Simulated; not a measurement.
# Quasiparticle gap of MgSiP2 (I-42d)

How far does one-shot GW move the LDA gap of MgSiP2 (I-42d)?

Calculated with an electronic-structure code; LDA, then G0W0 on it, plane waves, PAW.

**What was measured.**

- Gap 2.34 eV: optical gap from short-wave transmission cut-off at 0.53 um; UV-vis-NIR transmittance; bulk crystal (BaCl2 flux-grown crystal, polished wafer 0.5 mm thick) (“Uncovering a Vital Band Gap Mechanism of Pnictides”, 2022, pmc:9109059).

### Step 1. The structure

Symmetry: I-42d, No. 122, tetragonal system. Conventional cell: a = 5.721 Å, b = 5.721 Å, c = 10.095 Å, α = 90.00°, β = 90.00°, γ = 90.00°. Mg has 4 P at 2.54 Å nearest. Nearest to Si lie 4 P at 2.25 Å. Nearest to P lie 2 Si at 2.25 Å and 2 Mg at 2.54 Å. Farther neighbours are not listed.

Geometry: measured cell, ions relaxed with LDA. The runs that relaxed it are not among those shown.

The logs state that the PAW files were generated under PBE.

### Step 2. The LDA band structure

Levels along a band path and on the mesh show where this functional puts the band edges.

This step: DFT, LDA, plane waves, PAW; PAW set soft_1.

Input file input.yaml:

```yaml
crystal:
  lattice:
    - [-2.8605, 2.8605, 5.0475]
    - [2.8605, -2.8605, 5.0475]
    - [2.8605, 2.8605, -5.0475]
  atoms:
    - { symbol: Mg, position: [0.5, 0.5, 0.0] }
    - { symbol: Mg, position: [0.25, 0.75, 0.5] }
    - { symbol: Si, position: [0.0, 0.0, 0.0] }
    - { symbol: Si, position: [0.75, 0.25, 0.5] }
    - { symbol: P, position: [0.375, 0.3328759086, 0.4578759086] }
    - { symbol: P, position: [0.6671240914, 0.125, 1.0421240914] }
    - { symbol: P, position: [0.875, 0.9171240914, 0.5421240914] }
    - { symbol: P, position: [0.0828759086, 0.625, -0.0421240914] }
kpoints:
  mp_grid: { grid: [6, 6, 6] }
  band_path:
    path:
      - [[0.0, 0.0, 0.0], [0.0, 0.0, 0.5], [0.25, 0.25, 0.25], [0.0, 0.5, 0.0], [0.0, 0.0, 0.0], [0.5, 0.5, -0.5], [0.33029181, 0.66970819, -0.33029181]]
      - [[-0.33029181, 0.33029181, 0.33029181], [0.0, 0.0, 0.0]]
      - [[0.0, 0.0, 0.5], [-0.16058362, 0.16058362, 0.5]]
      - [[0.5, 0.5, -0.16058362], [0.5, 0.5, -0.5]]
    npoints: 10
hamiltonian:
  xc: lda
  pseudopotentials: { kind: paw, paw: { folder: soft_1 }, xc_functional: pbe }
scf:
  occupations: { method: fermi_dirac, width: 0.02 }
  n_extra_bands: 6
output:
  eigenvalues: true
```

Command:

```
$ dft run input.yaml --threads 24 --pin off --max-ram 110592MiB --backend cuda --events-out ev --progress --plain --runs-dir out --devices 1 --max-vram 157GiB
```

Numbers of over 12 decimals in the logs are rounded to 6 here.

Output:

```text
scf.n_extra_bands = 6 over 24 filled bands (N_el = 48.0): the run solves 30 bands
GPUs: using 1 of 1 available (devices: 1).
Engine: dft, aarch64-unknown-linux-gnu
Pseudopotentials: kind: paw
Pseudopotential: Mg, paw, valence charge 10, recommended cutoff 420 eV (normal), soft_1/Mg.paw
Pseudopotential: Si, paw, valence charge 4, recommended cutoff 420 eV (normal), soft_1/Si.paw
Pseudopotential: P, paw, valence charge 5, recommended cutoff 420 eV (normal), soft_1/P.paw
Functional definition: SPW92
  exchange = slater_x
  correlation = pw_c
device memory: the entry about to start is reckoned to put 2.3 GiB on a device that reports 182.5 GiB free (of which the cap on the GPU budget leaves the run 157.0 GiB)
GPU FFT provider: cuFFT
GPU libraries: cuBLAS 13.8.1, cuFFT 12.4.0, cuSOLVER 12.3.2
GPU matrix products: emulated (plane waves: as basis.precision tells), large ones in fixed point in workspaces of 1.00 GiB
Crystal: 8 atoms, lattice volume = 165.204 Å³
Basis set: ecut = 420 eV, 3249 PW (Γ)
Bands: 30, of which v1, the nominal top of the filled ones, is band 24 counted from 1 (23 counted from 0)
Symmetry: 8 space group operations
Space group: I-42d (ITA 122), of the structure as read, at distance tolerance 5.5e-5 Å
k-points: 30 of 216 (time reversal used)
Non-local potential: Mg, projectors of the file, l = 0: 3, l = 1: 2, l = 2: 1
Non-local potential: Si, projectors of the file, l = 0: 2, l = 1: 2, l = 2: 1
Non-local potential: P, projectors of the file, l = 0: 2, l = 1: 2, l = 2: 1
PAW form: soft (Blöchl's): semilocal exchange-correlation on the pseudo side does not see the compensation charge
PAW frozen core: Mg, regenerated for the run's functional, and the local potential with it (the file was generated under x = pbe(κ = 0.804, μ = 0.219515), c = pbe(β = 0.066725))
PAW frozen core: Si, regenerated for the run's functional, and the local potential with it (the file was generated under x = pbe(κ = 0.804, μ = 0.219515), c = pbe(β = 0.066725))
PAW frozen core: P, regenerated for the run's functional, and the local potential with it (the file was generated under x = pbe(κ = 0.804, μ = 0.219515), c = pbe(β = 0.066725))
PAW one-centre angular grid: Mg, 110 points (default); XC on 64 Gauss nodes
PAW one-centre angular grid: Si, 110 points (default); XC on 64 Gauss nodes
PAW one-centre angular grid: P, 110 points (default); XC on 64 Gauss nodes
Initial density: superposition of atomic densities (chi_scale 0.1, normalization cell, long waves kept (reshape's long-wave potential 0.02 eV rms))
Initial wavefunctions: pseudopotential atomic-orbital guess
GPU buffer pool allocated for 91125 grid points (all kernels)
GPU transforms: local potential and band sums: pruned to the plane-wave sphere, on 45×45×45
Functional: x = slater, c = lda
SCF iter   1: F=—  HF=-7928.884326 eV  |F-HF|=—  |Δ(HF+E_count)|=         —  Δρ=4.29e-2  dr2=3.59e0  ethr=3.10e-3  ⟨swp⟩=9.3  Hψ=5200  notcnv=0
preconditioner: auto → Resta (q_TF=auto, 2.220 Å⁻¹)  ε∞=4.9  [insulator: Δε(μ)=1.670 eV  Ē_g=8.289 eV  σ=0.020 eV  W_gap=1.00  n_scr=34 (ndim 8)  ℏωp=16.3 eV  f_vac=0.000  D(μ)=0.00/eV (n_scr^D=0)  ε∞_Penn≈4.9]
SCF iter   2: F=—  HF=-7928.014993 eV  |F-HF|=—  |Δ(HF+E_count)|=   8.69e-1  Δρ=2.27e-2  dr2=8.87e-1  ethr=3.10e-3  ⟨swp⟩=2.9  Hψ=1639  notcnv=0  defer=60
SCF iter   3: F=—  HF=-7927.770172 eV  |F-HF|=—  |Δ(HF+E_count)|=   2.45e-1  Δρ=3.50e-3  dr2=3.01e-2  ethr=1.85e-3  ⟨swp⟩=2.5  Hψ=1289  notcnv=0  defer=60
SCF iter   4: F=—  HF=-7927.767502 eV  |F-HF|=—  |Δ(HF+E_count)|=   2.67e-3  Δρ=1.02e-3  dr2=1.53e-3  ethr=6.26e-5  ⟨swp⟩=3.1  Hψ=1519  notcnv=0  defer=60
SCF iter   5: F=—  HF=-7927.767888 eV  |F-HF|=—  |Δ(HF+E_count)|=   3.86e-4  Δρ=2.05e-4  dr2=1.14e-4  ethr=3.18e-6  ⟨swp⟩=2.0  Hψ=1228  notcnv=0  defer=60
SCF iter   6: F=—  HF=-7927.767857 eV  |F-HF|=—  |Δ(HF+E_count)|=   3.17e-5  Δρ=3.47e-5  dr2=1.57e-6  ethr=2.38e-7  ⟨swp⟩=2.0  Hψ=1247  notcnv=0  defer=60
SCF iter   7: F=—  HF=-7927.767860 eV  |F-HF|=—  |Δ(HF+E_count)|=   3.22e-6  Δρ=1.05e-5  dr2=1.60e-7  ethr=2.08e-10  ⟨swp⟩=13.5  Hψ=4451  notcnv=0
SCF iter   8: F=-7927.767860 eV  HF=-7927.767860 eV  |F-HF|=1.31e-9  |Δ(HF+E_count)|=   1.65e-8  Δρ=1.80e-6  dr2=6.39e-9  ethr=2.08e-10  ⟨swp⟩=2.0  Hψ=1741  notcnv=0
SCF 1 converged in 8 iterations: F = -7927.767860 eV  dr2 = 6.39e-9
  greatest PAW one-centre occupation: 1.000 electrons in one spin orbital (limit 2), on the Mg atom at site 1 (counted from 0), in its partial waves of l = 1
device memory: the entry about to start is reckoned to put 5.4 GiB on a device that reports 182.5 GiB free (of which the cap on the GPU budget leaves the run 157.0 GiB)
NSCF: frozen V_eff on 94 k-points, pencils in batches of 32, up to order 132
SCF converged after 8 iterations
Free energy (F): -7927.767860 eV
Harris-Foulkes:  -7927.767860 eV  (|F-HF|=1.31e-9)
Internal energy: -7927.767860 eV  (E = F + TS)
E sigma→0 (E₀):  -7927.767860 eV
Fermi energy:    5.802101 eV
--- Per-component energies (eV) ---
  E_band       = -698.286474
  E_kinetic    = 501.119213
  E_local      = -4096.759196  (includes V_loc(G=0)·N_el)
  E_nonlocal   = 572.644933
  E_hartree    = 1430.848900
  E_xc         = -455.063404
  E_vxc        = -411.729200  (∫ρ·V_xc dr)
  E_paw        = -3646.544042  (= ΣΔE_a)
  E_vpaw       = -125.258366  (= ΣTr[D̂ρ^β])
  E_aug_tail   = -0.000197  (compensation charges beyond the density's cutoff)
  E_ewald      = -2234.953094
  E_core_change = 0.939027  (= ΣΔE_core)
  E_smearing   = -0.000000  (= −TS)
  E_closure    = 0.000000  (closes the sum)
  Σ components = -7927.767860   (vs F -7927.767860, Δ=0.00e0)
--- Band table (eV; the first three rows and the last of 30) ---
  k-point 0: bands = [... 20 lower, 3.4560, 4.9023, 4.9023, 5.2255, 6.3787, 7.4326, 7.9917, 8.9970, ... 2 higher]
  k-point 1: bands = [... 20 lower, 3.5505, 4.1073, 4.7744, 4.8138, 6.8471, 8.3482, 8.3722, 8.9787, ... 2 higher]
  k-point 2: bands = [... 20 lower, 3.8601, 3.9809, 4.5237, 4.6822, 7.4994, 8.0402, 8.7194, 8.9735, ... 2 higher]
  k-point 29: bands = [... 20 lower, 3.3164, 3.3164, 4.6180, 4.6180, 7.0495, 7.0495, 7.0930, 7.0930, ... 2 higher]
```

It took 1.9 s on 1 × NVIDIA GB200 with 24 threads of Arm Neoverse V2, shared host; peak memory 0.98 GiB.

This step gave:

- filled bands: 24
- gap: 1.153 eV
- valence top at: Γ
- conduction bottom at: Γ
- least direct gap: 1.153 eV

Over mesh and path the gap is 1.153 eV, direct, at k = Γ.

Electronic bands along the path, in eV, zero at the top of the highest nominally filled band:

```tsv
point	band 21	band 22	band 23	band 24	band 25	band 26	band 27	band 28
Γ	-1.77	-0.32	-0.32	0.00	1.15	2.21	2.77	3.77
halfway	-1.53	-1.02	-0.88	-0.50	1.95	3.04	3.69	3.84
X	-0.91	-0.91	-0.40	-0.40	2.21	2.21	3.24	3.24
halfway	-0.90	-0.90	-0.55	-0.55	2.36	2.36	3.20	3.20
P	-0.79	-0.79	-0.79	-0.79	2.55	2.55	3.08	3.08
halfway	-1.27	-1.02	-0.63	-0.54	2.60	2.61	3.33	3.43
N	-1.38	-1.19	-0.68	-0.56	2.65	3.21	3.29	4.01
halfway	-1.79	-1.20	-0.60	-0.28	2.12	2.79	3.23	3.42
Γ	-1.77	-0.32	-0.32	0.00	1.15	2.21	2.77	3.77
halfway	-1.64	-1.18	-0.71	-0.71	2.04	2.43	2.47	2.98
M	-1.91	-1.91	-0.61	-0.61	1.82	1.82	1.87	1.87
halfway	-1.87	-1.35	-0.84	-0.45	1.55	2.13	2.27	2.48
S	-1.66	-1.29	-0.78	-0.21	1.76	2.78	3.08	3.21
jump to S0	-1.66	-1.29	-0.78	-0.21	1.76	2.78	3.08	3.21
halfway	-1.82	-1.04	-0.76	-0.49	2.38	2.83	3.41	3.61
Γ	-1.77	-0.32	-0.32	0.00	1.15	2.21	2.77	3.77
jump to X	-0.91	-0.91	-0.40	-0.40	2.21	2.21	3.24	3.24
halfway	-0.94	-0.94	-0.43	-0.43	2.29	2.29	3.40	3.40
R	-1.02	-1.02	-0.53	-0.53	2.44	2.44	3.53	3.53
jump to G	-1.02	-1.02	-0.53	-0.53	2.44	2.44	3.53	3.53
halfway	-1.38	-1.38	-0.66	-0.66	1.93	1.93	2.77	2.77
M	-1.91	-1.91	-0.61	-0.61	1.82	1.82	1.87	1.87
```

[end of part 1 of 2]

[Paths, hosts, dates, memory and timing lines, banners, echoed tables and standing remarks are left out of the program output.]

[Logs are printed without paths, hosts, clocks, repeated set-up lines and the standing remarks that a program may print on its own settings, such as how far it seeks lower states.]

[Runs of the session that timed out or met a known fault of the program may be left out.]

[Cells called generated may have been cut or substituted from an entry of the Crystallography Open Database or the Materials Project.]

[Hosts, paths, dates, database ids (printed as entryN), source tags and the programs' standing remarks are cut or masked in the printed files.]

[Where an RPA ε∞ is given, it is that of the G0W0 mesh and is not shown converged in it. Names of k-points follow the symmetry that the program found, which can be lower than the space group named. Band edges on a path are those of the sampled points; other points can move an edge, and change direct to indirect where valleys lie close.]

[Hybrid gaps are those of their k-mesh and are not shown converged in it.]
